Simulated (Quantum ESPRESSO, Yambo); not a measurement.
# A GW chain in Yambo: PbSe (Clausthalite), part 3 of 3

Aim: the G0W0 gap of PbSe (Clausthalite) on PBE, step by step.

Quantum ESPRESSO 7.5 and Yambo 5.3.0; PBE and many-body steps on it, plane waves. Known limits of the many-body steps: not at the basis limit; model gap, bands may invert with spin-orbit coupling; no spin-orbit coupling; coarse k mesh.

So far. Step 3 (Bands along the symmetry lines): The gap is 0.298 eV, as in the run before at this level. Step 4 (Empty states on the mesh, 4×4×4 mesh, 204 bands): On this mesh the gap is 0.298 eV.

**6. Screening and self-energy, 4×4×4 mesh, 204 bands, screening to 210.9 eV**

Now the one-shot GW correction: screening in the RPA, then the self-energy of the levels asked for.

This step: G0W0 on PBE, plane waves, norm-conserving pseudopotentials.

gw1.in reads:

```
HF_and_locXC
gw0
dyson
ppa
em1d
rim_cut
RandQpts= 1000000
RandGvec= 1 RL
EXXRLvcs= 104 Ry
VXCRLvcs= 416 Ry
Chimod= "HARTREE"
% BndsRnXp
 1 | 204 |
%
NGsBlkXp= 15.5 Ry
% LongDrXp
 1 | 1 | 1 |
%
% GbndRnge
 1 | 204 |
%
DysSolver= "n"
ExtendOut
PPAPntXp= 27.21138 eV
% QPkrange
 1 | 8 | 21 | 29 |
%
```

Run with:

```console
$ OMP_NUM_THREADS=1 mpirun -n 8 yambo -F gw1.in -J gw1 -C gw1 > gw1.log
```

What it wrote:

```text
 Yambo, version 5.3.0

 [02] CORE Variables Setup
 =========================

  [... cell, symmetries and grids as in the set-up ...]

  [02.05] Energies & Occupations
  ==============================

  [X] === General ===
  [X] Electronic Temperature                        :  0.000000  0.000000 [eV K]
  [X] Bosonic    Temperature                        :  0.000000  0.000000 [eV K]
  [X] Finite Temperature mode                       : no
  [X] El. density                                   :  0.80221E+24 [cm-3]
  [X] Fermi Level                                   :  10.89615 [eV]

  [X] === Gaps and Widths ===
  [X] Conduction Band Min                           :  0.297510 [eV]
  [X] Valence Band Max                              :  0.000000 [eV]
  [X] Filled Bands                                  :  23
  [X] Empty Bands                                   :   24  204
  [X] Direct Gap                                    :  0.297510 [eV]
  [X] Direct Gap localized at k                     :  3
  [X] Indirect Gap                                  :  0.297510 [eV]
  [X] Indirect Gap between kpts                     :  3  3
  [X] Last valence band width                       :  3.231584 [eV]
  [X] 1st conduction band width                     :  4.417137 [eV]

 [03] Transferred momenta grid and indexing
 ==========================================

 IBZ Q-points                                      :   8
 BZ  Q-points                                      :   64

 K/Q-points units:
 rlu = crystal or reduced units; cc = cartesian coordinates; iku = interal k-units

 Q [1]          [rlu]:  0.000000  0.000000  0.000000
 Q [2]          [rlu]: -0.51579E-17 -0.51579E-17  0.25000
 Q [3]          [rlu]:  0.10316E-16  0.10316E-16 -0.50000
 Q [4]          [rlu]:  0.93036E-17  0.25000      0.25000
 Q [5]          [rlu]:  0.22598E-16  0.25000      0.50000
 Q [6]          [rlu]:  0.10316E-16  0.25000     -0.25000
 Q [7]          [rlu]: -0.18607E-16 -0.50000     -0.50000
 Q [8]          [rlu]:  0.250000 -0.500000 -0.250000

 [04] Coloumb potential Random Integration (RIM)
 ===============================================

  [04.01] RIM initialization
  ==========================

  * Diagonal components only detected *

  8 x (sBL volume)        :  0.080128 [a.u.]
  sBZ random points       :  1000000
  Points outside the sBZ  :   7987327
  RL volume               :  0.641021 [a.u.]
  Integrated volume       :  0.642038 [a.u.]

  [04.02] RIM integrals
  =====================

  Gamma point sphere radius             :  0.078201 [a.u.]
  Points outside the sphere             :   799513
  [Int_sBZ(q=0) 1/q^2]*(Vol_sBZ)^(-1/3) =:  7.764325
                                 should be <:  7.795600

  Summary of Coulomb integrals for non-metallic bands |Q|[au] RIM/Bare

  Q [1] 0.100000E-4 0.995988 * Q [2] 0.235200 1.066323
  Q [4] 0.271586 1.065367 * Q [6] 0.384081 1.027419
  Q [5] 0.450374 1.020609 * Q [3] 0.470401 1.018019
  Q [7] 0.543172 1.014680 * Q [8] 0.607285 1.011727

 [05] Dipoles
 ============

  [05.01] Setup: observables and procedures
  =========================================

 [06] Dynamic Dielectric Matrix (PPA)
 ====================================

 [SLK-Inversion]  Pools        :  2
 [SLK-Inversion]  BLACS grid   :  2  2

 [WR./gw1//ndb.pp]---------------------------------------------------------------
  Brillouin Zone Q/K grids (IBZ/BZ)                :    8   64    8   64
  RL vectors                                       :   8099 [WF]
  Coulomb cutoff potential                         : none
  Electronic Temperature                           :  0.000000 [K]
  Bosonic    Temperature                           :  0.000000 [K]
  PPA    diel. fun.  energies                      : Perdew, Burke & Ernzerhof(X)+Perdew, Burke & Ernzerhof(C)
  wavefunctions                                    : Perdew, Burke & Ernzerhof(X)+Perdew, Burke & Ernzerhof(C)
  Global Gauge                                     : length
  X matrix size                                    :   459
  X band range                                     :    1  204
  X e/h energy range                               : -1.000000 -1.000000 [eV]
  X Time ordering                                  : R
  X Hxc Kernel                                     : HARTREE
  X Drude frequency                                :  0.000000  0.000000
  X poles                                          :  100.0000 [o/o]
  RL vectors in the sum                            :   8099
  [r,Vnl] included                                 : yes
  Field direction                                  :  0.577350E-5  0.577350E-5  0.577350E-5
  BZ energy Double Grid                            : no
  BZ energy DbGd points                            : 0
  BZ Q point size factor                           : -1.000000
  X Optical Averaged directions                    : none

 [07] Local Exchange-Correlation + Non-Local Fock
 ================================================

 [VXC] Plane waves :   55369
 [EXS] Plane waves :   6975

 QP @ state[ 1 ] K range:   1   8
 QP @ state[ 1 ] b range:  21  29

 [xc] Functional : Perdew, Burke & Ernzerhof(X)+Perdew, Burke & Ernzerhof(C)
 [xc] LIBXC used to calculate xc functional
  PP Number of Atomic Species                      :  2
  NLCC RL compoments                               :   55369
  PP Number of Atomic Species                      :  2
  NLCC RL compoments                               :   55369

 [xc] E_xc :  -41.15684 [Ha]
      E_xc :  -82.31367 [Ry]

  Local XC kind (lXC) : Perdew, Burke & Ernzerhof(X)+Perdew, Burke & Ernzerhof(C)
  Non-Local XC kind (nlXC) : Hartree-Fock

  Corrections @ K [1] :  [eV]
 <21|nlXC|21> = -15.88490  0.14476E-16 <21|lXC|21> = -13.40212  0.47205E-16
 <22|nlXC|22> = -15.88485 -0.20676E-16 <22|lXC|22> = -13.40212 -0.22875E-23
 <23|nlXC|23> = -15.88485 -0.31585E-18 <23|lXC|23> = -13.40212  0.33043E-15
 <24|nlXC|24> = -7.263835  0.37802E-18 <24|lXC|24> = -12.07268  0.16518E-15
 <25|nlXC|25> = -7.264082  0.12003E-17 <25|lXC|25> = -12.07268  0.34941E-19
 <26|nlXC|26> = -7.263794  0.25222E-17 <26|lXC|26> = -12.07268 -0.18287E-20
 <27|nlXC|27> = -4.889245 -0.12696E-17 <27|lXC|27> = -9.429058  0.58009E-20
 <28|nlXC|28> = -4.889497 -0.47917E-18 <28|lXC|28> = -9.429058 -0.94412E-16
 <29|nlXC|29> = -4.889436  0.26689E-17 <29|lXC|29> = -9.429057  0.90870E-20

  Corrections @ K [2] :  [eV]
 <21|nlXC|21> = -15.90125 -0.64876E-17 <21|lXC|21> = -13.54380  0.17814E-21
[...]
Corrections @ K [3] :  [eV]
[...]
Corrections @ K [4] :  [eV]
[...]
Corrections @ K [5] :  [eV]
[...]
[... 2 further k-points ...]
  Corrections @ K [8] :  [eV]
[...]
<25|nlXC|25> = -7.379354  0.27899E-17 <25|lXC|25> = -11.99956 -0.94402E-16
 <26|nlXC|26> = -7.378959 -0.40201E-17 <26|lXC|26> = -11.99956  0.18882E-15
 <27|nlXC|27> = -5.635727  0.33007E-18 <27|lXC|27> = -10.83114  0.41322E-16
 <28|nlXC|28> = -5.635556  0.19537E-17 <28|lXC|28> = -10.83114 -0.35406E-16
 <29|nlXC|29> = -5.856647  0.14420E-17 <29|lXC|29> = -11.70384  0.14161E-15

  [07.01] Hartree-Fock occupations report
  =======================================

  [Hartree-Fock] === General ===
  [Hartree-Fock] Electronic Temperature             :  0.000000  0.000000 [eV K]
  [Hartree-Fock] Bosonic    Temperature             :  0.000000  0.000000 [eV K]
  [Hartree-Fock] Finite Temperature mode            : no
  [Hartree-Fock] El. density                        :  0.80221E+24 [cm-3]
  [Hartree-Fock] Fermi Level                        :  10.89615 [eV]

  [Hartree-Fock] === Gaps and Widths ===
  [Hartree-Fock] Conduction Band Min                :  3.394409 [eV]
  [Hartree-Fock] Valence Band Max                   : -0.963577 [eV]
  [Hartree-Fock] Filled Bands                       :  23
  [Hartree-Fock] Empty Bands                        :   24  204
  [Hartree-Fock] Direct Gap                         :  4.357986 [eV]
  [Hartree-Fock] Direct Gap localized at k          :  3
  [Hartree-Fock] Indirect Gap                       :  4.357986 [eV]
  [Hartree-Fock] Indirect Gap between kpts          :  3  3
  [Hartree-Fock] Last valence band width            :  5.278353 [eV]
  [Hartree-Fock] 1st conduction band width          :  6.129078 [eV]

 [08] Dyson equation: Newton solver
 ==================================

  [08.01] G0W0 (W PPA)
  ====================

  [  GW  ] Bands range     :    1  204
  [GW/PPA] G damping       :  0.100000 [eV]

  QP @ state[ 1 ] K range:   1   8
  QP @ state[ 1 ] b range:  21  29

   Sc/G bands                                       :    1  204
   Sc/G damping                                     :  0.100000 ev
   Sc bands terminator                              : no
   Sx RL components                                 :   6975

   QP @ state[ 1 ] K range                          :   1   8
   QP @ state[ 1 ] b range                          :  21  29
   GF energies kind                                 : Perdew, Burke & Ernzerhof(X)+Perdew, Burke & Ernzerhof(C)
   GF WF`s kind                                     : Perdew, Burke & Ernzerhof(X)+Perdew, Burke & Ernzerhof(C)
   Xs energies kind                                 : Perdew, Burke & Ernzerhof(X)+Perdew, Burke & Ernzerhof(C)
   Xs WF`s kind                                     : Perdew, Burke & Ernzerhof(X)+Perdew, Burke & Ernzerhof(C)

 [11] Game Over & Game summary
```

This step gave:

| Item | Value |
| --- | --- |
| G0W0 gap on the mesh | 0.3986 eV |
| starting gap on the mesh | 0.2975 eV |
| k of the valence top | 0, 0, -0.5 |
| k of the conduction bottom | 0, 0, -0.5 |
| least direct G0W0 gap on the computed points | 0.3986 eV |
| Z at the valence top | 0.7940 |
| Z at the conduction bottom | 0.8087 |

The gap on the mesh goes from 0.30 eV to 0.40 eV, a correction of +0.10 eV.

Limits: finite bands, cutoff and mesh; model gap, bands may invert with spin-orbit coupling; no spin-orbit coupling; coarse k mesh. v1 is the top filled band, c1 the lowest empty one. The levels before and after the correction (eV, zero at the valence-band top of each column):

```
           conduction bottom  valence top
Kohn-Sham               0.30         0.00
     G0W0               0.40         0.00
```

```
                      level  energy (eV)
Kohn-Sham  (0 0 -0.5) v3-v2       -1.469
Kohn-Sham     (0 0 -0.5) v1        0.000
Kohn-Sham     (0 0 -0.5) c1        0.298
Kohn-Sham  (0 0 -0.5) c2-c3        1.703
Kohn-Sham     (0 0 -0.5) c4        8.559
     G0W0  (0 0 -0.5) v3-v2       -1.674
     G0W0     (0 0 -0.5) v1        0.000
     G0W0     (0 0 -0.5) c1        0.399
     G0W0  (0 0 -0.5) c2-c3        1.926
     G0W0     (0 0 -0.5) c4        8.679
```

**7. Where the time went**

Times are wall times on the hardware named with each run, good to a factor of about two.

```
                          step    time  memory (GiB)
                  ground state    10 s          0.72
bands along the symmetry lines   6.9 s          0.61
      empty states on the mesh    19 s          0.89
```

**8. Summary of results**

```yaml
pbe_gap: 0.30 eV, direct
g0w0_gap_on_the_mesh: 0.40 eV
gw_settings: 4×4×4 mesh, 204 bands, screening to 210.9 eV, Godby-Needs plasmon pole
known_limits: not at the basis limit; model gap, bands may invert with spin-orbit coupling; no spin-orbit coupling; coarse k mesh
```

What this shows: G0W0 moves the gap on the mesh from 0.30 eV to 0.40 eV (+0.10 eV), with Z of 0.79 and 0.81 at the edges. The dearest step here is «screening and self-energy». Bands and cutoff are finite, so the gap is not at the basis limit. The miss can reach some tenths of an eV and take either sign; the mesh is an error of its own. The 4×4×4 mesh is coarse for this cell, which bears on the long-range parts of exchange and screening. Where an edge is built on 6p states of lead, bismuth or thallium, scalar-relativistic gaps usually stand too wide, by a few tenths to over one eV. With atoms this heavy and so narrow a gap, spin-orbit coupling can invert the bands. These scalar-relativistic gaps are then model values, not to be set against experiment, and a spin-orbit change taken from DFT can't simply be added.

[Paths, hosts, dates, memory and timing lines, banners, echoed tables and standing remarks are left out of the program output.]

[Logs are printed without paths, hosts, clocks, repeated set-up lines and the standing remarks that a program may print on its own settings, such as how far it seeks lower states.]

[Runs of the session that timed out or met a known fault of the program may be left out.]

[Hosts, paths, dates, database ids (printed as entryN), source tags and the programs' standing remarks are cut or masked in the printed files.]
